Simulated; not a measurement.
# The valence band of Ce as photoemission sees it, part 3 of 5

What would valence photoemission of Ce look like, and what sets its shape?

DFT, PBE, plane-wave PAW, default files, scalar-relativistic (the session's first sound run).

So far. Step 2 (Self-consistent run, DOS and bands): At this lattice the functional leaves a pressure of -4.9 GPa, which narrows the bands against the functional's own equilibrium. At the Fermi level the DOS is 4.53 states/eV a cell, and on the broadened curves Ce 4f holds 66 % of the total there.

In doubt: a part-filled 4f shell, where there is one, can sit in one of many states, so energies may not be the lowest and differences between runs may mislead.

**5. With RPBE**

This step: DFT, RPBE, plane-wave PAW, default files, scalar-relativistic.

The run is repeated with RPBE on the same cell, to see how much the levels hang on the functional.

input.yaml reads:

```yaml
crystal:
  lattice:
    - [0.0, 2.5806, 2.5806]
    - [2.5806, 0.0, 2.5806]
    - [2.5806, 2.5806, 0.0]
  atoms:
    - { symbol: Ce, position: [0.0, 0.0, 0.0], spin: 1.0 }
magnetization:
  spin_polarized: true
kpoints:
  mp_grid: { grid: [14, 14, 14] }
  band_path:
    path:
      - [[0.0, 0.0, 0.0], [0.5, 0.0, 0.5], [0.625, 0.25, 0.625]]
      - [[0.375, 0.375, 0.75], [0.0, 0.0, 0.0], [0.5, 0.5, 0.5], [0.5, 0.25, 0.75], [0.5, 0.0, 0.5]]
    npoints: 15
scf:
  occupations: { method: fermi_dirac, width: 0.05 }
  n_extra_bands: 8
hamiltonian:
  xc: rpbe
  pseudopotentials: { kind: paw }
output:
  forces: true
  stress: true
  dos:
    projected: true
    de: 0.05
    e_range: [-28, 12]
    nscf_kmesh: { grid: [24, 24, 24] }
  fatbands: true
```

Started as:

```
> dft run input.yaml --threads 2 --pin off --max-ram 4096MiB --backend cpu --events-out ev --progress --plain --runs-dir out
```

Numbers of over 12 decimals in the logs are rounded to 6 here.

What it wrote:

```text
[...]
Crystal: 1 atoms, lattice volume = 34.371 Å³
Basis set: ecut = 420 eV, 645 PW (Γ), exchange–correlation on 50×50×50 points (8 copies of the dense FFT grid, shifted against one another)
Bands: 14, of which v1, the nominal top of the filled ones, is band 6 counted from 1 (5 counted from 0)
Symmetry: 48 space group operations
[...]
k-points: 104 of 2744
[...]
Starting moments: Σ|m| = 1 μB on 1 of 1 site
[...]
SCF iter   1: F=—  HF=-6586.270576 eV  |F-HF|=—  |Δ(HF+E_count)|=         —  Δρ=9.71e-2 (↑9.71e-2 ↓8.37e-2)  dr2=5.13e0  dr2_m=3.98e-1  M=0.259 μB ∫|m|=0.259 μB  β_m=0.30  ethr=3.10e-3  ⟨swp⟩=5.6  Hψ=14709  notcnv=0
[...]
SCF iter  18: F=-6585.221054 eV  HF=-6585.221054 eV  |F-HF|=3.93e-9  |Δ(HF+E_count)|=   1.58e-7  Δρ=4.24e-6 (↑1.72e-6 ↓4.24e-6)  dr2=8.67e-9  dr2_m=1.18e-9  M=0.897 μB ∫|m|=0.897 μB  ethr=8.70e-11  ⟨swp⟩=2.8  Hψ=11505  notcnv=0
SCF 1 converged in 18 iterations: F = -6585.221054 eV  dr2 = 8.67e-9
[...]
SCF converged after 18 iterations
Magnetization: 0.8973 μB (6.4487 up, 5.5513 down)
Absolute magnetization: 0.8973 μB (∫|ρ↑−ρ↓|, with the PAW one-centre terms)
[...]
Per-site moments (μB) at R_I (Å): [(0.785994, 1.505427)]
Free energy (F): -6585.221054 eV
[...]
Internal energy: -6585.180840 eV  (E = F + TS)
E sigma→0 (E₀):  -6585.200947 eV
Entropy (-TS):   -0.040215 eV (-40.215 meV/atom)
Fermi energy:    12.325169 eV
[...]
--- Stress (GPa, compression-positive) ---
       -3.205752      -0.000000       0.000000
        0.000000      -3.205752      -0.000000
       -0.000000       0.000000      -3.205752
  P = ⅓ Tr σ = -3.2058 GPa (-32.058 kbar)
--- Band table (eV; the first three rows and the last of 208) ---
  k-point 0 ↑: bands = [... 2 lower, -4.5399, -4.5399, 8.9022, 12.0103, 12.4226, 12.4226, 12.4226, 13.0234, ... 4 higher]
  k-point 1 ↑: bands = [... 2 lower, -4.5491, -4.5491, 9.0630, 11.9858, 12.4118, 12.4296, 12.4296, 12.9636, ... 4 higher]
  k-point 2 ↑: bands = [... 2 lower, -4.5748, -4.5748, 9.4966, 11.9330, 12.3805, 12.4505, 12.4505, 12.8564, ... 4 higher]
  k-point 103 ↓: bands = [... 2 lower, -5.0891, -4.7817, 11.4997, 12.3621, 12.7685, 12.7894, 13.0392, 13.0538, ... 4 higher]
```

The job ended after 11 s (2 threads of Arm Neoverse V2, shared host; peak memory 0.42 GiB; 21 s of CPU time).

Numbers from this step:

| Property | Result |
| --- | --- |
| free energy | -6585.2211 eV |
| energy at zero smearing | -6585.2009 eV |
| smearing term TS | 0.04021 eV |
| Fermi energy | 12.33 eV |
| magnetization | 0.8973 μB |
| absolute magnetization | 0.8973 μB |
| site moments | 0.7860 μB |
| symmetry operations | 48 |
| pressure | -3.206 GPa |
| share of occupied states in no projected shell | 0.0014 of the occupied states in the window |
| DOS at the Fermi level | 4.471 states/eV/cell |

Electronic bands along the path, in eV, zero at the Fermi level; # counts the bands kept:

| point | up #2 | up #3 | up #4 | up #5 | down #1 | down #2 | down #3 | down #4 |
| --- | --- | --- | --- | --- | --- | --- | --- | --- |
| Γ | -0.31 | 0.10 | 0.10 | 0.10 | -3.14 | 0.33 | 0.64 | 0.64 |
| 0.47 of the way | -0.76 | -0.07 | 0.21 | 0.21 | -1.46 | -0.36 | 0.42 | 0.71 |
| X | -1.52 | 0.23 | 0.32 | 0.33 | -1.91 | -1.24 | 0.63 | 0.66 |
| 0.53 of the way | -1.21 | 0.21 | 0.31 | 0.32 | -1.65 | -0.92 | 0.62 | 0.64 |
| U | -0.44 | 0.15 | 0.25 | 0.31 | -1.23 | -0.17 | 0.57 | 0.61 |
| jump to K | -0.44 | 0.15 | 0.25 | 0.31 | -1.23 | -0.17 | 0.57 | 0.61 |
| 0.47 of the way | -0.45 | -0.19 | 0.23 | 0.28 | -0.82 | 0.03 | 0.26 | 0.65 |
| Γ | -0.31 | 0.10 | 0.10 | 0.10 | -3.14 | 0.33 | 0.64 | 0.64 |
| 0.47 of the way | -0.36 | 0.00 | 0.17 | 0.17 | -1.87 | 0.19 | 0.51 | 0.68 |
| L | -0.19 | 0.22 | 0.25 | 0.25 | -1.58 | 0.34 | 0.59 | 0.59 |
| 0.53 of the way | -0.61 | 0.17 | 0.19 | 0.28 | -0.46 | -0.30 | 0.53 | 0.58 |
| W | -0.08 | -0.08 | 0.12 | 0.33 | -0.73 | 0.30 | 0.30 | 0.42 |
| 0.47 of the way | -0.97 | 0.19 | 0.25 | 0.32 | -1.37 | -0.68 | 0.58 | 0.60 |
| X | -1.52 | 0.23 | 0.32 | 0.33 | -1.91 | -1.24 | 0.63 | 0.66 |

Of the projections kept (Ce s, Ce d, Ce f, not projected), the largest for each band there; the rest of the weight can lie on other orbitals:

| point | up #2 | up #3 | up #4 | up #5 | down #1 | down #2 | down #3 | down #4 |
| --- | --- | --- | --- | --- | --- | --- | --- | --- |
| Γ | Ce f 0.99 | Ce f 1.00 | Ce f 1.00 | Ce f 1.00 | Ce s 1.00 | Ce f 0.99 | Ce f 1.00 | Ce f 1.00 |
| X | Ce d 1.00 | Ce f 0.99 | Ce f 1.00 | Ce f 1.00 | Ce d 0.94 | Ce d 1.00 | Ce f 1.00 | Ce f 0.99 |
| U | Ce d 0.89 | Ce f 0.93 | Ce f 0.91 | Ce f 0.99 | Ce d 0.90 | Ce d 0.90 | Ce f 0.92 | Ce f 0.99 |
| K | Ce d 0.89 | Ce f 0.93 | Ce f 0.91 | Ce f 0.99 | Ce d 0.90 | Ce d 0.90 | Ce f 0.92 | Ce f 0.99 |
| Γ | Ce f 0.99 | Ce f 1.00 | Ce f 1.00 | Ce f 1.00 | Ce s 1.00 | Ce f 0.99 | Ce f 1.00 | Ce f 1.00 |
| L | Ce f 0.99 | Ce f 0.98 | Ce f 1.00 | Ce f 1.00 | Ce d 0.81 | Ce f 0.98 | Ce f 1.00 | Ce f 1.00 |

Side by side:

| quantity | this run | base run | difference |
| --- | --- | --- | --- |
| DOS at the Fermi level (states/eV/cell) | 4.4705 | 4.5272 | -0.0567 |

Of the bands kept, 3 cross the Fermi level on this path, both spins counted.

**6. With LDA**

This step: DFT, LDA, plane-wave PAW, default files, scalar-relativistic.

The run is repeated with LDA on the same cell, to see how much the levels hang on the functional.

input.yaml: that of step 5 with these lines changed.

```diff
@@ -20,3 +20,3 @@
 hamiltonian:
-  xc: rpbe
+  xc: lda
   pseudopotentials: { kind: paw }
```

What it wrote:

```text
[...]
Crystal: 1 atoms, lattice volume = 34.371 Å³
Basis set: ecut = 420 eV, 645 PW (Γ)
Bands: 14, of which v1, the nominal top of the filled ones, is band 6 counted from 1 (5 counted from 0)
Symmetry: 48 space group operations
[...]
k-points: 104 of 2744
[...]
Starting moments: Σ|m| = 1 μB on 1 of 1 site
[...]
SCF iter   1: F=—  HF=-6398.364917 eV  |F-HF|=—  |Δ(HF+E_count)|=         —  Δρ=9.63e-2 (↑9.63e-2 ↓8.08e-2)  dr2=4.70e0  dr2_m=4.42e-1  M=0.177 μB ∫|m|=0.177 μB  β_m=0.30  ethr=3.10e-3  ⟨swp⟩=5.6  Hψ=14724  notcnv=0
[...]
SCF iter  27: F=-6397.182557 eV  HF=-6397.182557 eV  |F-HF|=3.37e-11  |Δ(HF+E_count)|=  6.38e-10  Δρ=2.56e-7 (↑8.10e-8 ↓2.56e-7)  dr2=3.75e-11  dr2_m=2.47e-12  M=0.533 μB ∫|m|=0.533 μB  ethr=2.01e-11  ⟨swp⟩=1.3  Hψ=7254  notcnv=0
SCF 1 converged in 27 iterations: F = -6397.182557 eV  dr2 = 3.75e-11
[...]
SCF converged after 27 iterations
Magnetization: 0.5332 μB (6.2666 up, 5.7334 down)
Absolute magnetization: 0.5332 μB (∫|ρ↑−ρ↓|, with the PAW one-centre terms)
[...]
Per-site moments (μB) at R_I (Å): [(0.483149, 1.505427)]
Free energy (F): -6397.182557 eV
[...]
Internal energy: -6397.137865 eV  (E = F + TS)
E sigma→0 (E₀):  -6397.160211 eV
Entropy (-TS):   -0.044692 eV (-44.692 meV/atom)
Fermi energy:    11.925607 eV
[...]
--- Stress (GPa, compression-positive) ---
       -9.355218      -0.000000       0.000000
       -0.000000      -9.355218      -0.000000
       -0.000000      -0.000000      -9.355218
  P = ⅓ Tr σ = -9.3552 GPa (-93.552 kbar)
--- Band table (eV; the first three rows and the last of 208) ---
  k-point 0 ↑: bands = [... 2 lower, -4.7891, -4.7891, 8.5884, 11.7840, 12.0965, 12.0965, 12.0965, 12.5514, ... 4 higher]
  k-point 1 ↑: bands = [... 2 lower, -4.7985, -4.7985, 8.7506, 11.7573, 12.0860, 12.1033, 12.1033, 12.4974, ... 4 higher]
  k-point 2 ↑: bands = [... 2 lower, -4.8247, -4.8247, 9.1874, 11.6998, 12.0556, 12.1235, 12.1235, 12.3956, ... 4 higher]
  k-point 103 ↓: bands = [... 2 lower, -5.4724, -5.1604, 11.1029, 11.8854, 12.2424, 12.2632, 12.5017, 12.5039, ... 4 higher]
```

Wall time 12 s (2 threads); peak memory 0.41 GiB.

This step gave:

- free energy: -6397.1826 eV
- energy at zero smearing: -6397.1602 eV
- smearing term TS: 0.04469 eV
- Fermi energy: 11.93 eV
- magnetization: 0.5332 μB
- absolute magnetization: 0.5332 μB
- site moments: 0.4831 μB
- pressure: -9.355 GPa
- share of occupied states in no projected shell: 0.0013 of the occupied states in the window
- DOS at the Fermi level: 4.905 states/eV/cell

Electronic bands along the path, in eV, zero at the Fermi level; # counts the bands kept:

| point | up #2 | up #3 | up #4 | up #5 | down #1 | down #2 | down #3 | down #4 |
| --- | --- | --- | --- | --- | --- | --- | --- | --- |
| Γ | -0.14 | 0.17 | 0.17 | 0.17 | -3.23 | 0.14 | 0.46 | 0.46 |
| 0.47 of the way | -0.62 | 0.01 | 0.28 | 0.28 | -1.51 | -0.45 | 0.27 | 0.56 |
| X | -1.41 | 0.25 | 0.28 | 0.28 | -1.92 | -1.29 | 0.49 | 0.53 |
| 0.53 of the way | -1.09 | 0.25 | 0.27 | 0.29 | -1.67 | -0.97 | 0.49 | 0.51 |
| U | -0.33 | 0.22 | 0.24 | 0.24 | -1.25 | -0.20 | 0.45 | 0.48 |
| jump to K | -0.33 | 0.22 | 0.24 | 0.24 | -1.25 | -0.20 | 0.45 | 0.48 |
| 0.47 of the way | -0.29 | -0.11 | 0.28 | 0.29 | -0.89 | -0.08 | 0.14 | 0.52 |
| Γ | -0.14 | 0.17 | 0.17 | 0.17 | -3.23 | 0.14 | 0.46 | 0.46 |
| 0.47 of the way | -0.20 | 0.07 | 0.24 | 0.24 | -1.95 | 0.05 | 0.35 | 0.52 |
| L | -0.10 | 0.21 | 0.21 | 0.37 | -1.66 | 0.18 | 0.46 | 0.46 |
| 0.53 of the way | -0.52 | 0.15 | 0.21 | 0.34 | -0.53 | -0.35 | 0.40 | 0.45 |
| W | -0.02 | -0.02 | 0.06 | 0.32 | -0.73 | 0.20 | 0.20 | 0.29 |
| 0.47 of the way | -0.86 | 0.21 | 0.22 | 0.30 | -1.38 | -0.73 | 0.45 | 0.47 |
| X | -1.41 | 0.25 | 0.28 | 0.28 | -1.92 | -1.29 | 0.49 | 0.53 |

Of the projections kept (Ce s, Ce d, Ce f, not projected), the largest for each band there; the rest of the weight can lie on other orbitals:

| point | up #2 | up #3 | up #4 | up #5 | down #1 | down #2 | down #3 | down #4 |
| --- | --- | --- | --- | --- | --- | --- | --- | --- |
| Γ | Ce f 0.99 | Ce f 1.00 | Ce f 1.00 | Ce f 1.00 | Ce s 1.00 | Ce f 0.99 | Ce f 1.00 | Ce f 1.00 |
| X | Ce d 1.00 | Ce f 1.00 | Ce f 1.00 | Ce f 1.00 | Ce d 0.94 | Ce d 1.00 | Ce f 1.00 | Ce f 0.99 |
| U | Ce d 0.84 | Ce f 0.86 | Ce f 0.99 | Ce f 0.94 | Ce d 0.89 | Ce d 0.87 | Ce f 0.90 | Ce f 0.99 |
| K | Ce d 0.84 | Ce f 0.86 | Ce f 0.99 | Ce f 0.94 | Ce d 0.89 | Ce d 0.87 | Ce f 0.90 | Ce f 0.99 |
| Γ | Ce f 0.99 | Ce f 1.00 | Ce f 1.00 | Ce f 1.00 | Ce s 1.00 | Ce f 0.99 | Ce f 1.00 | Ce f 1.00 |
| L | Ce f 0.99 | Ce f 1.00 | Ce f 1.00 | Ce f 0.98 | Ce d 0.81 | Ce f 0.99 | Ce f 1.00 | Ce f 1.00 |

Simulated valence spectra by photon energy, shown to 13 eV, since a deeper line would dwarf them at some energies; the 100 % can be that line's tail at the edge; this run's widths, added to any smearing of the DOS itself: Gaussian 0.6 eV, Lorentzian 0.1 eV. Table of intensity by binding energy, zero at the Fermi level; values in % of the maximum within 13 eV:

| binding energy (eV) | 21.2 eV | 40.8 eV | 1486.7 eV | 9251.7 eV |
| --- | --- | --- | --- | --- |
| -1 | 1.17 | 1.37 | 1.39 | 1.32 |
| 0 | 52.5 | 77.5 | 77.1 | 50.4 |
| 1 | 98.5 | 61.3 | 64.5 | 99.5 |
| 2 | 14.1 | 7.95 | 9.50 | 27.9 |
| 3 | 0.761 | 0.605 | 0.983 | 5.39 |
| 4 | 0.285 | 0.239 | 0.281 | 0.720 |
| 5 | 0.158 | 0.150 | 0.185 | 0.550 |
| 6 | 0.101 | 0.112 | 0.150 | 0.538 |
| 7 | 0.0702 | 0.0947 | 0.138 | 0.585 |
| 8 | 0.0517 | 0.0890 | 0.141 | 0.678 |
| 9 | 0.0397 | 0.0917 | 0.156 | 0.824 |
| 10 | 0.0314 | 0.103 | 0.186 | 1.05 |
| 11 | 0.0255 | 0.125 | 0.237 | 1.40 |
| 12 | - | 0.166 | 0.325 | 1.98 |

Maxima picked by a test of local sharpness, so broad peaks and shoulders can be missing; peaks within 0.45 eV of a curve's cut are left out. Valence peaks, by row:

| photon energy (eV) | binding energy (eV) | height (% of the maximum within 13 eV) | main shell | its share (%) |
| --- | --- | --- | --- | --- |
| 21.2 | 0.9 | 100 | Ce 5d | 98.73 |
| 40.8 | 17.05 | 190.1 | Ce 5p | 98.84 |
| 40.8 | 0.25 | 100 | Ce 4f | 62.43 |
| 1487 | 17.05 | 392.3 | Ce 5p | 99.38 |
| 1487 | 0.25 | 100 | Ce 4f | 60.56 |
| 9252 | 17.05 | 2499 | Ce 5p | 99.8 |
| 9252 | 1.05 | 100 | Ce 5d | 70.57 |

Spectra as before, but with a recipe of its own (widths, and in some runs the light), which changes peak heights and what is resolved: Gaussian 0.6 eV, Lorentzian 0.1 eV plus 0 times the binding energy, unpolarised light, analyser at 60°, Fermi edge at 77 K; some photon energies differ too.

The two runs compared:

| quantity | this run | base run | difference |
| --- | --- | --- | --- |
| DOS at the Fermi level (states/eV/cell) | 4.9053 | 4.5272 | 0.378 |

(Part 3 of 5 ends here.)

[Logs are printed without paths, hosts, clocks, repeated set-up lines and the standing remarks that a program may print on its own settings, such as how far it seeks lower states.]

[Hosts, paths, dates, database ids (printed as entryN), source tags and the programs' standing remarks are cut or masked in the printed files.]

[Maps of the electrostatic potential energy from the program leave out the sawtooth potential of an applied field or a dipole correction, so their vacuum need not be flat; work functions include it.]

[Peak lists hold at most the 14 tallest peaks of each spectrum; further lines can be left out.]
